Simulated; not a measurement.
# MgSc2S4 (Fd-3m): S_i (6-fold void), q = +1, part 3 of 3

Wanted: the geometry of S_i (6-fold void) at charge +1 in MgSc2S4 (Fd-3m), and the states that it brings. We take a cell of 56 host atoms with 1 S put in.

Plane-wave PAW DFT, PBEsol and LDA; relaxation and single points of a defect supercell at fixed charge in a uniform background.

So far. Step 3 (Single point on the relaxed structure): Under PBEsol at the first k-point of a 2×2×2 shifted mesh, the highest filled state is spin up, spread over 12 of 57 atoms, and the lowest empty one, 0.28 eV above it, is spin down, spread over 8 of 57 atoms. Step 4 (Single point on the relaxed structure, LDA): Under LDA at one point at (¼, ¼, ¼), the highest filled state is spin up, spread over 11 of 57 atoms, and the lowest empty one, 0.22 eV above it, is spin down, spread over 8 of 57 atoms.

### Step 5. One more run at this charge

Level of this step: plane-wave DFT, PBEsol; single point of a charged defect supercell on the structure relaxed with PBEsol, settings changed.

A result that moves with a numerical setting isn't converged in it, so settings are changed against the first run's last step.

qp1_M1.try0/input.yaml reads:

```yaml
crystal:
  lattice:
    - [10.58071308, 0.0, 0.0]
    - [0.0, 10.58071308, 0.0]
    - [0.0, 0.0, 10.58071308]
  atoms:
    - { symbol: Mg, position: [-0.00356255, -0.0024496, 0.00284305] }
    - { symbol: Mg, position: [0.00037948, 0.49751078, 0.50467278] }
[... 1 atom line left out ...]
    - { symbol: Mg, position: [0.51448426, 0.51422624, 0.01874646] }
    - { symbol: Mg, position: [0.24497043, 0.24517702, 0.2491119] }
[... 11 atom lines left out ...]
    - { symbol: Sc, position: [0.37190562, 0.12022564, 0.87621193] }
[... 3 atom lines left out ...]
    - { symbol: Sc, position: [0.09918754, 0.36923553, 0.87755007] }
[... 3 atom lines left out ...]
    - { symbol: S, position: [0.38189005, 0.11256841, 0.11944827] }
[... 3 atom lines left out ...]
    - { symbol: S, position: [0.46419463, 0.36210747, 0.83004058] }
[... 8 atom lines left out ...]
    - { symbol: S, position: [0.113716, 0.61011886, 0.88499167] }
[... 6 atom lines left out ...]
    - { symbol: S, position: [0.136375, 0.36587723, 0.6406597] }
[... 3 atom lines left out ...]
    - { symbol: S, position: [0.12995846, 0.12982149, 0.86829486] }
[... 3 atom lines left out ...]
    - { symbol: S, position: [0.10653401, 0.38082075, 0.12367891] }
[... 3 atom lines left out ...]
    - { symbol: S, position: [0.32569287, 0.36212252, -0.03148749] }
  host:
    repeats: [1, 1, 1]
    atoms:
      - { symbol: Mg, position: [0.0, 0.0, 0.0] }
      - { symbol: Mg, position: [0.0, 0.5, 0.5] }
      # ... 54 more atoms of the perfect host
total_charge: 1
basis:
  ecutwfc: 420
  xc_grid: 2
hamiltonian:
  xc: pbesol
kpoints:
  mp_grid: { grid: [1, 1, 1], shift: [0.0, 0.0, 0.0] }
magnetization:
  spin_polarized: true
  initial_magnetization: 1
  spin_locking: { lock_magnetization: hard }
scf:
  occupations: { method: fixed }
  max_iter: 100
output:
  forces: true
  eigenvalues: true
  charged_corrections:
    epsilon: 6.61
    static_epsilon: 15.67
    defect_position: [0.25, 0.25, 0.007651]
```

On the command line:

```sh
dft run input.yaml --threads 4 --pin off --max-ram 14131MiB --backend cpu --events-out ev --progress --plain --runs-dir out
```

Numbers of over 12 decimals in the logs are rounded to 6 here.

The program printed:

```text
[...]
Crystal: 57 atoms, lattice volume = 1184.527 Å³
Basis set: ecut = 420 eV, 23031 PW (Γ), exchange–correlation on 144×144×144 points (8 copies of the dense FFT grid, shifted against one another)
Bands: 284, of which v1, the nominal top of the filled ones, is band 227 counted from 1 (226 counted from 0)
Symmetry: 1 space group operations
[...]
k-points: 1
[...]
Starting moments: Σ|m| = 1 μB on 57 of 57 sites
[...]
SCF iter   1: F=—  HF=-78398.940779 eV  |F-HF|=—  |Δ(HF+E_count)|=         —  Δρ=2.32e-2 (↑2.25e-2 ↓2.32e-2)  dr2=7.11e1  dr2_m=2.71e-2  M=1.000 μB ∫|m|=1.017 μB  β_m=0.30  ethr=3.10e-3  ⟨swp⟩=4.0  Hψ=1866  notcnv=0  defer=98
[...]
SCF iter  12: F=-78386.735557 eV  HF=-78386.735557 eV  |F-HF|=7.60e-9  |Δ(HF+E_count)|=   4.23e-8  Δρ=6.37e-7 (↑6.37e-7 ↓6.30e-7)  dr2=3.48e-8  dr2_m=7.54e-11  M=1.000 μB ∫|m|=1.103 μB  ethr=2.21e-11  ⟨swp⟩=12.0  Hψ=2763  notcnv=0
SCF 1 converged in 12 iterations: F = -78386.735557 eV  dr2 = 3.48e-8
[...]
SCF converged after 12 iterations
[...]
Magnetization: 1.0000 μB (227.0000 up, 226.0000 down)
Absolute magnetization: 1.1054 μB (∫|ρ↑−ρ↓|, with the PAW one-centre terms)
[...]
Per-site moments (μB) at R_I (Å): [(0.00111281, 1.001426), (-1.321420576885518e-5, 1.005517), (0.00111232, 1.001460), [... 54 left out ...]
Free energy (F): -78386.735557 eV
[...]
Internal energy: -78386.735557 eV  (E = F + TS)
E sigma→0 (E₀):  -78386.735557 eV
Fermi energy:    6.121205 (↑ 6.121205, ↓ 6.106421) eV
[...]
--- Forces (eV/Å), atoms counted from 1 ---
  atom   1  Mg     0.00089681     0.00480616    -0.02426265
  atom   2  Mg    -0.00004031    -0.00708033     0.00014211
  [... 1 atom left out ...]
  atom   4  Mg    -0.03013055    -0.03065705    -0.02934740
  atom   5  Mg     0.02814366     0.01342961    -0.01983414
  [... 11 atoms left out ...]
  atom  17  Sc    -0.03443224     0.06322175    -0.03452144
  [... 3 atoms left out ...]
  atom  21  Sc    -0.06407143    -0.01156426    -0.00459606
  [... 3 atoms left out ...]
  atom  25  S      0.00327277     0.00493766     0.02702495
  [... 3 atoms left out ...]
  atom  29  S      0.08214546    -0.01231973     0.01779638
  [... 19 atoms left out ...]
  atom  49  S      0.00226917    -0.00746541    -0.03136049
  [... 3 atoms left out ...]
  atom  53  S      0.03275035     0.00712810     0.04751245
  [... 3 atoms left out ...]
  atom  57  S      0.01977219    -0.01228695     0.08196843
  max |Σ_I F_I| component: 3.91e-5 eV/Å
[...]
E_corr1          = +0.292086  (monopole, q²α_M/2εL)
[...]
--- Band table (eV) ---
[...]
```

Run time: 20 s. Hardware: 4 threads of Arm Neoverse V2, shared host; peak memory 2 GiB; 76 s of CPU time.

The change under test: kpoints.mp_grid.shift = [0.0, 0.0, 0.0] (was [0.25, 0.25, 0.25]). Keys that steer the run, such as step limits, occupations and the start, can differ too, as the input shows.

The energy moves by 0.556 eV against the sound run on this structure.

From the caveats of place-levels on the PBEsol run of this state at a 2×2×2 shifted mesh, each cut to its opening words:

- charge +1 (1 μB): it parts from the run at its places by a charge that spreads by about 2.1 Å along one vector (1.8 Å or more is wide), by the spins about the atoms, where the [...]
- charge +1 (1 μB): its displacements don't fall off away from the defect: farther atoms stand 0.03 Å off the host's places

### Step 6. Summary of results

| Property | Result |
| --- | --- |
| charge | +1 |
| total moment | 1.00 μB, locked in the input |
| energy gained in the first finished relaxation of this state as set up | 4.31 eV, from the start as set up |
| largest displacement from the places given at the start (PBEsol) | 1.49 Å |
| neighbours of S57 (PBEsol) | S 2.07, Sc 2.58, Mg 2.62, Sc 2.78, S 2.85, S 3.14 Å |
| correction by place-levels, image charge and alignment (PBEsol) | 0.30 eV |
| highest filled state at the first k-point (PBEsol, 2×2×2 shifted mesh) | spin up, spread over 12 of 57 atoms |
| lowest empty state at the first k-point (PBEsol, 2×2×2 shifted mesh) | 0.28 eV above it, spin down, spread over 8 of 57 atoms |
| largest moment in an atom's sphere (PBEsol, 2×2×2 shifted mesh) | 0.14 μB on S57; 1 other comes within a tenth of that |
| largest contact hyperfine coupling (PBEsol, 2×2×2 shifted mesh) | 11.9 MHz (33S, S39) |
| highest filled state at the first k-point (LDA, one point at (¼, ¼, ¼)) | spin up, spread over 11 of 57 atoms |
| lowest empty state at the first k-point (LDA, one point at (¼, ¼, ¼)) | 0.22 eV above it, spin down, spread over 8 of 57 atoms |
| largest contact hyperfine coupling (LDA, one point at (¼, ¼, ¼)) | 12.1 MHz (45Sc, Sc24) |

At charge +1 the cell relaxes by 4.31 eV from its start (a figure that depends in part on that start) in its first finished relaxation; after the last one (PBEsol) atoms stand up to 1.49 Å from the places given at the start; at the first k-point (PBEsol, 2×2×2 shifted mesh) the highest filled state is spread over 12 of 57 atoms and the lowest empty one lies 0.28 eV above it. place-levels (PBEsol) holds charge +1 at 1 μB, and puts (+1/0) at 0.03 eV above the valence top, with a gap of 1.46 eV. The energy fell by 4.311 eV from the randomly displaced start; against the sites as typed, S57 ends farthest off, by 1.49 Å. S57 ends 1.49 Å from where it was put, so the defect's name tells the start alone. Against a neutral run at the same places, place-levels reads the difference in charge as wide (2.11 Å where it is widest against the cell, wide from 1.83 Å); the carrier so read can be that of either run. What this leaves open (PBEsol results): PBEsol makes the gap too small and tends to spread out bound carriers.

[Logs are printed without paths, hosts, clocks, repeated set-up lines and the standing remarks that a program may print on its own settings, such as how far it seeks lower states.]

[Hosts, paths, dates, database ids (printed as entryN), source tags and the programs' standing remarks are cut or masked in the printed files.]

[A defect's name tells the site on which it was built; relaxed atoms can leave that site.]

[For some hosts the program warned that the k-mesh of the response run may be too coarse for force constants and the static dielectric constant; such warnings are not shown here.]
